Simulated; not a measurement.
# Charge state 0 of V_F in ZnF2 (P4_2/mnm), part 2 of 2

Wanted: the geometry of V_F at charge 0 in ZnF2 (P4_2/mnm), and the states that it brings. We take a cell of 72 host atoms with 1 F taken out.

Plane-wave PAW DFT, PBEsol; relaxation and single points of a defect supercell.

So far: The structure; Relaxation, PBEsol.

## 3. Single point on the relaxed structure

Level of this step: plane-wave PAW DFT, PBEsol; single point of a neutral defect supercell on the structure relaxed with PBEsol.

The relaxed structure is kept and the sampling changed to a 2×2×2 shifted mesh. This run also reports how far each state near the gap is spread, and the spin density at the nuclei.

The sampling is now a 2×2×2 shifted mesh.

Input file q0_M1.point/input.yaml:

```yaml
crystal:
  checkpoint: "../q0_M1.relax.run"
  host: checkpoint
basis:
  ecutwfc: 420
  xc_grid: 2
hamiltonian:
  xc: pbesol
kpoints:
  mp_grid: { grid: [2, 2, 2], shift: [0.5, 0.5, 0.5] }
magnetization:
  spin_polarized: true
  initial_magnetization: 1
  spin_locking: { lock_magnetization: hard }
scf:
  occupations: { method: fermi_dirac, width: 0.01 }
  max_iter: 80
output:
  forces: true
  eigenvalues: true
  charged_corrections:
    epsilon: [2.57, 2.57, 2.68]
    static_epsilon: [8.79, 8.79, 6.75]
    defect_position: [0.401918, 0.598082, 0.5]
  eigenstates: { localisation: true }
  populations: true
  efg: {}
  band_densities: [{ bands: [v1, v1] }, { bands: [c1, c1] }]
  write_density: true
  write_potential: true
  volumetric_format: npy
  elf: true
checkpoint:
  read: "../q0_M1.relax.run"
  write: "../q0_M1.point.run"
  compress: false
  write_wavefunctions: false
  write_every: 100000
```

Run with:

```
dft run input.yaml --threads 4 --pin off --max-ram 7536MiB --backend cpu --events-out ev --progress --plain --runs-dir out
```

Numbers of over 12 decimals in the logs are rounded to 6 here.

The log of the run:

```text
[...]
crystal.checkpoint: the structure is that of <dir>, a `relax` run, at its step 4: its result, under pbesol at a charge of 0 e; 71 atoms read, 0 with a starting moment; crystal.structure_sha256 for this input is
[...]
Crystal: 71 atoms, lattice volume = 835.407 Å³
Basis set: ecut = 420 eV, 16327 PW (Γ), exchange–correlation on 128×128×128 points (8 copies of the dense FFT grid, shifted against one another)
Bands: 380, of which v1, the nominal top of the filled ones, is band 309 counted from 1 (308 counted from 0)
Symmetry: 1 space group operations
[...]
k-points: 4 of 8 (time reversal used)
[...]
Starting moments: Σ|m| = 1 μB on 71 of 71 sites; this step starts from the density that it was given
[...]
SCF iter   7: F=-116391.130727 eV  HF=-116391.130727 eV  |F-HF|=4.32e-9  |Δ(HF+E_count)|=   2.49e-9  Δρ=5.14e-7 (↑4.88e-7 ↓5.14e-7)  dr2=5.26e-9  dr2_m=7.62e-11  M=1.000 μB ∫|m|=1.038 μB  ethr=3.07e-12  ⟨swp⟩=6.0  Hψ=14956  notcnv=0
SCF 1 converged in 7 iterations: F = -116391.130727 eV  dr2 = 5.26e-9
[...]
SCF converged after 7 iterations
Stability checked in part: among states of this total moment the steps that led to this state did not find it unstable. No probe was made; neither looks for a lower state of another moment (fixed_total_moment; see scf.lower_state_search)
Magnetization: 1.0000 μB (309.0000 up, 308.0000 down)
Absolute magnetization: 1.0421 μB (∫|ρ↑−ρ↓|, with the PAW one-centre terms)
[...]
Per-site moments (μB) at R_I (Å): [(0.00252659, 0.835049), (0.000806629, 0.833929), (0.00184156, 0.837142), [... 68 left out ...]
Free energy (F): -116391.130727 eV
[...]
Internal energy: -116391.130727 eV  (E = F + TS)
E sigma→0 (E₀):  -116391.130727 eV
Fermi energy:    6.954467 (↑ 7.357602, ↓ 5.283805) eV
[...]
--- Forces (eV/Å), atoms counted from 1 ---
  atom   1  Zn     0.00437131    -0.00151595    -0.00458475
  atom   2  Zn     0.00082517     0.00360213     0.00657394
  [... 6 atoms left out ...]
  atom   9  F      0.00179992     0.01918933     0.00458323
  [... 5 atoms left out ...]
  atom  15  F      0.00714476     0.00539637    -0.00267713
  [... 9 atoms left out ...]
  atom  25  Zn    -0.01728368     0.01711745     0.00205570
  [... 1 atom left out ...]
  atom  27  F      0.00949488    -0.00496396     0.00898502
  atom  28  F      0.00101648    -0.00385920     0.01302992
  [... 3 atoms left out ...]
  atom  32  F      0.00246157    -0.00438932    -0.00937650
  [... 1 atom left out ...]
  atom  34  F      0.00261377     0.00027820    -0.01154594
  [... 12 atoms left out ...]
  atom  47  F     -0.00129598    -0.00586072     0.00513227
  [... 13 atoms left out ...]
  atom  61  Zn     0.00275312    -0.00230799    -0.01131936
  [... 5 atoms left out ...]
  atom  67  Zn     0.00934055    -0.00413840     0.01556018
  [... 4 atoms left out ...]
  max |Σ_I F_I| component: 2.09e-6 eV/Å
--- PAW observables at the nuclei: V_zz in 10²¹ V/m², potentials from the cell's mean, atoms counted from 1 ---
  [... 16 lines on atoms farther from the defect left out ...]
  atom   9  F  V_zz =    -9.315359   η = 0.5304   by run symmetry: allowed
            electrostatic potential = -736.818711 V   contact ρ = 3110.193214 e/Å³   contact ρ_s (e/Å³): all electrons +0.574904, valence +0.620561
  [... 10 lines on atoms farther from the defect left out ...]
  atom  15  F  V_zz =    -9.322170   η = 0.5317   by run symmetry: allowed
[...]
atom  25  Zn V_zz =    +4.243459   η = 0.6276   by run symmetry: allowed
[...]
atom  27  F  V_zz =    -9.089840   η = 0.3694   by run symmetry: allowed
[...]
atom  28  F  V_zz =    -9.078457   η = 0.3737   by run symmetry: allowed
[...]
atom  32  F  V_zz =    -9.078692   η = 0.3749   by run symmetry: allowed
[...]
atom  34  F  V_zz =    -9.085639   η = 0.3727   by run symmetry: allowed
[...]
atom  47  F  V_zz =    -9.982594   η = 0.4633   by run symmetry: allowed
[...]
atom  61  Zn V_zz =    +5.039602   η = 0.0705   by run symmetry: allowed
[...]
atom  67  Zn V_zz =    +5.050459   η = 0.0846   by run symmetry: allowed
[...]
--- Band table (eV; the first three rows and the last of 8) ---
[...]
[... further k-points left out ...]
--- Löwdin populations: 71 sites ---
  site symbol       q [e]    m [muB]
     0     Zn     10.4693     0.0090
     1     Zn     10.4653     0.0035
  [... 6 atoms left out ...]
     8      F      7.7020     0.0111
  [... 5 atoms left out ...]
    14      F      7.7019     0.0112
  [... 9 atoms left out ...]
    24     Zn     10.5898     0.1375
  [... 1 atom left out ...]
    26      F      7.7008     0.0102
    27      F      7.7008     0.0103
  [... 3 atoms left out ...]
    31      F      7.7008     0.0102
  [... 1 atom left out ...]
    33      F      7.7007     0.0102
  [... 12 atoms left out ...]
    46      F      7.6955     0.0240
  [... 13 atoms left out ...]
    60     Zn     10.6144     0.1648
  [... 5 atoms left out ...]
    66     Zn     10.6152     0.1656
  [... 4 atoms left out ...]
  spilling = 0.005201 (of n_electrons = 617.000000)
--- Band densities, each state counted as filled ---
  window                                       electrons  max residual (eV)  cut levels
  bands: [v1, v1]                    1.000000 + 1.000000             3.1e-4           0
  bands: [c1, c1]                    1.000000 + 1.000000             2.9e-4           0
```

Elapsed: 4.8 min, on 4 threads of Arm Neoverse V1, shared host; peak memory 5.9 GiB; 19 min of CPU time.

The column dr2 measures how far the density is from self-consistency, as an energy; F and HF (Harris–Foulkes) agree once it is small.

Under PBEsol at a 2×2×2 shifted mesh the largest force component on this structure is 0.02 eV/Å.

States next to the filling edge at the first k-point, on the run's own zero (eigenstates.tsv). The participation number counts the atoms that a state is spread over, of 71; bands count from 0.

```csv
spin,band,energy (eV),occupation,participation,largest share on,share
down,302,3.222,1.00,50.5,Zn20,0.04
down,303,3.254,1.00,49.7,Zn36,0.04
down,304,3.322,1.00,41.3,Zn13,0.05
down,305,3.360,1.00,29.9,Zn36,0.06
down,306,3.387,1.00,57.3,Zn30,0.03
down,307,3.412,1.00,31.9,Zn7,0.05
down,308,7.164,0.00,26.9,Zn67,0.10
down,309,8.207,0.00,39.9,Zn67,0.08
down,310,8.737,0.00,48.7,Zn25,0.08
down,311,8.891,0.00,56.4,Zn55,0.04
down,312,9.476,0.00,48.8,Zn2,0.05
up,303,3.247,1.00,48.7,Zn36,0.04
up,304,3.317,1.00,41.1,Zn13,0.05
up,305,3.356,1.00,29.6,Zn36,0.06
up,306,3.381,1.00,57.2,Zn30,0.03
up,307,3.408,1.00,31.8,Zn7,0.05
up,308,6.752,1.00,14.3,Zn67,0.15
up,309,7.989,0.00,56.7,Zn67,0.05
up,310,8.672,0.00,42.8,Zn25,0.09
up,311,8.841,0.00,54.0,Zn61,0.04
up,312,9.393,0.00,48.4,Zn2,0.05
up,313,9.706,0.00,43.1,Zn25,0.07
```

Under PBEsol at the first k-point of a 2×2×2 shifted mesh, the highest filled state is spin up, spread over 14 of 71 atoms, and the lowest empty one, 0.41 eV above it, is spin down, spread over 27 of 71 atoms.

Valence electrons by atom (Löwdin), nearest atoms first, with the excess over far atoms of the same element, which can also hold differences between inequivalent host sites (the log counts sites from 0):

```csv
atom,distance from the centre (Å),electrons,excess
Zn25,2.02,10.590,0.123
Zn67,2.03,10.615,0.148
Zn61,2.04,10.614,0.148
F47,2.60,7.696,-0.009
F34,2.81,7.701,-0.004
F28,2.81,7.701,-0.004
F32,2.82,7.701,-0.004
F27,2.82,7.701,-0.004
```

The atoms' spheres hold 0.32 of the 1 μB, none over 0.04 μB.

Isotropic hyperfine couplings from the contact spin densities (Fermi contact term with core polarisation, no dipolar part), the largest:

```csv
atom,isotope,distance from the centre (Å),contact spin density (e/Å³),A (MHz)
F47,19F,2.60,1.09,682.0
F15,19F,2.84,0.580,361.8
F70,19F,2.85,0.578,360.6
F64,19F,2.85,0.577,360.0
F9,19F,2.85,0.575,358.4
F34,19F,2.81,0.495,308.9
F32,19F,2.82,0.494,308.2
F28,19F,2.81,0.494,308.1
F27,19F,2.82,0.492,306.7
Zn67,67Zn,2.03,6.67,277.2
```

Spin density in the ab plane at fractional z = 0.500, through the centre, with atoms of Zn and F within 0.45 Å of it.

Ten even steps from '_' (-0.01 e/Å³) to '@' (0.13 e/Å³), each cell a mean:
```
____________________________________________________
____________________________________________________
______________________________..____________________
____________________________________________________
________________......______________________________
________________........____________________________
________________..::::......________________________
__________....::::--::::......______________________
__________....::--------::::....____________________
____________....::--------::....______________....__
____________....::::------::....____________________
______________....::::----::..______________________
________________......::....__....__________________
____....__________........__==@@::__________________
______..____________________::::....________________
________________________________....________________
____________________________________________________
____________________________________________________
____________________________________________________
____________________________________________________
____________________________________________________
____________________..______________________________
____________________________________________________
____________________________________________________
```
Columns run along a (9.4 Å), rows up along b (9.4 Å). Atoms in or near the plane, at fractional coordinates: Zn at (0.25, 0.25), F at (0.40, 0.10), F at (0.10, 0.40), Zn at (0.25, 0.75), F at (0.10, 0.90), Zn at (0.75, 0.25), F at (0.90, 0.10), F at (0.60, 0.40), Zn at (0.75, 0.75), F at (0.90, 0.60), F at (0.60, 0.90).

ELF in the ab plane at fractional z = 0.500, through the centre, with atoms of Zn and F within 0.45 Å of it. It is the smooth field of the valence electrons, not physical close to the nuclei.

Ten even steps from '_' (0.00) to '@' (0.81), each cell a mean:
```
::##@@@@%%--______......__::##@@@@%%==______......__
**@@%%@@@@**____________..**@@%%%%@@**..__________..
##@@##%%@@==____________..##@@%%%%@@==____________..
**@@@@@@**........________++@@@@@@**........________
::++**==....____....______..==++--....____....______
________..______......____________..________..______
________..______........__________..______....::--..
::______........::::----::________..........++%%@@##
==________......::==++**++::__________....++@@@@@@@@
==____________..--++####++::____________::##@@##%%@@
::____________..--++**++--::..__________::##@@@@@@##
__..--==::______..------::..::====::______--**##**::
::##@@@@##--________......--##@@@@%%--______......__
**@@%%@@@@++____________..**@@%%@@@@++____________..
%%@@##%%@@==____________..##@@##%%@@==____________..
**@@@@@@**........________++@@@@@@++........______..
::++**==....____....______::++++--....____....______
______....______....______________..________..______
________..______....::::..________..______....::::..
::______..........++%%%%**..______..........++%%%%**
==__________....++@@@@@@@@==__________....++@@@@@@@@
==____________::%%@@##%%@@==____________::%%@@##%%@@
::____________::##@@@@@@##::____________::##@@@@@@##
__..--==::______--##%%**::__..====--______--**##**::
```
Columns run along a (9.4 Å), rows up along b (9.4 Å). Atoms in or near the plane, at fractional coordinates: Zn at (0.25, 0.25), F at (0.40, 0.10), F at (0.10, 0.40), Zn at (0.25, 0.75), F at (0.10, 0.90), Zn at (0.75, 0.25), F at (0.90, 0.10), F at (0.60, 0.40), Zn at (0.75, 0.75), F at (0.90, 0.60), F at (0.60, 0.90).

Valence density in the ab plane at fractional z = 0.500, through the centre, with atoms of Zn and F within 0.45 Å of it. It is the smooth field of the valence electrons, not physical close to the nuclei.

Values in e/Å³, 13 rows by 16 columns, each cell a mean:
```
 1  4  2  0  0  0  0  0  1  4  3  0  0  0  0  0
 1  7  3  0  0  0  0  0  1  6  4  0  0  0  0  0
 0  0  0  4  7  1  0  0  0  0  0  4  8  1  0  0
 0  0  0  6 13  1  0  0  0  0  0  6 13  1  0  0
 0  0  0  0  0  0  0  0  0  0  0  0  0  1  5  2
 0  0  0  0  0  0  0  0  0  0  0  0  0  1  7  2
 0  1  0  0  0  0  0  0  0  1  1  0  0  0  0  0
 1  8  4  0  0  0  0  0  1  9  4  0  0  0  0  0
 0  3  1  1  1  0  0  0  0  2  1  1  1  0  0  0
 0  0  0  9 17  1  0  0  0  0  0  8 18  1  0  0
 0  0  0  2  3  1  1  0  0  0  0  1  3  1  1  0
 0  0  0  0  0  2  9  3  0  0  0  0  0  2  9  3
 0  0  0  0  0  1  2  1  0  0  0  0  0  0  2  1
```
Columns run along a (9.4 Å), rows up along b (9.4 Å). Atoms in or near the plane, at fractional coordinates: Zn at (0.25, 0.25), F at (0.40, 0.10), F at (0.10, 0.40), Zn at (0.25, 0.75), F at (0.10, 0.90), Zn at (0.75, 0.25), F at (0.90, 0.10), F at (0.60, 0.40), Zn at (0.75, 0.75), F at (0.90, 0.60), F at (0.60, 0.90).

## 4. What came out

* charge: 0
* total moment: 1.00 μB, locked in the input
* energy gained in the first finished relaxation of this state as set up: 0.67 eV, from the randomly displaced start
* largest displacement from the ideal sites: 0.07 Å
* atoms nearest to the centre: Zn 2.02, Zn 2.03, Zn 2.04, F 2.60, F 2.81, F 2.81, F 2.82, F 2.82, F 2.84, F 2.85, F 2.85, F 2.85 Å
* highest filled state at the first k-point: spin up, spread over 14 of 71 atoms
* lowest empty state at the first k-point: 0.41 eV above it, spin down, spread over 27 of 71 atoms
* largest contact hyperfine coupling: 682 MHz (19F, F47)

**Reading.** At charge 0 the cell relaxes by 0.67 eV from its start (a figure that depends in part on that start) in its first finished relaxation; after the last one (PBEsol) atoms stand up to 0.07 Å from the ideal sites; at the first k-point the highest filled state is spread over 14 of 71 atoms and the lowest empty one lies 0.41 eV above it. place-levels (PBEsol) holds charge 0 at 1 μB, and puts (+1/0) at 3.53 eV (no change of the lowest state) and (0/−1) at 2.80 eV (no change of the lowest state) above the valence top, with a gap of 3.45 eV. The energy fell by 0.670 eV from the randomly displaced start; against the sites as typed, F34 ends farthest off, by 0.07 Å, once the mean shift is taken out. What this leaves open: PBEsol makes the gap too small and tends to spread out bound carriers.

[Logs are printed without paths, hosts, clocks, repeated set-up lines and the standing remarks that a program may print on its own settings, such as how far it seeks lower states.]

[Hosts, paths, dates, database ids (printed as entryN), source tags and the programs' standing remarks are cut or masked in the printed files.]

[A defect's name tells the site on which it was built; relaxed atoms can leave that site.]

[For some hosts the program warned that the k-mesh of the response run may be too coarse for force constants and the static dielectric constant; such warnings are not shown here.]
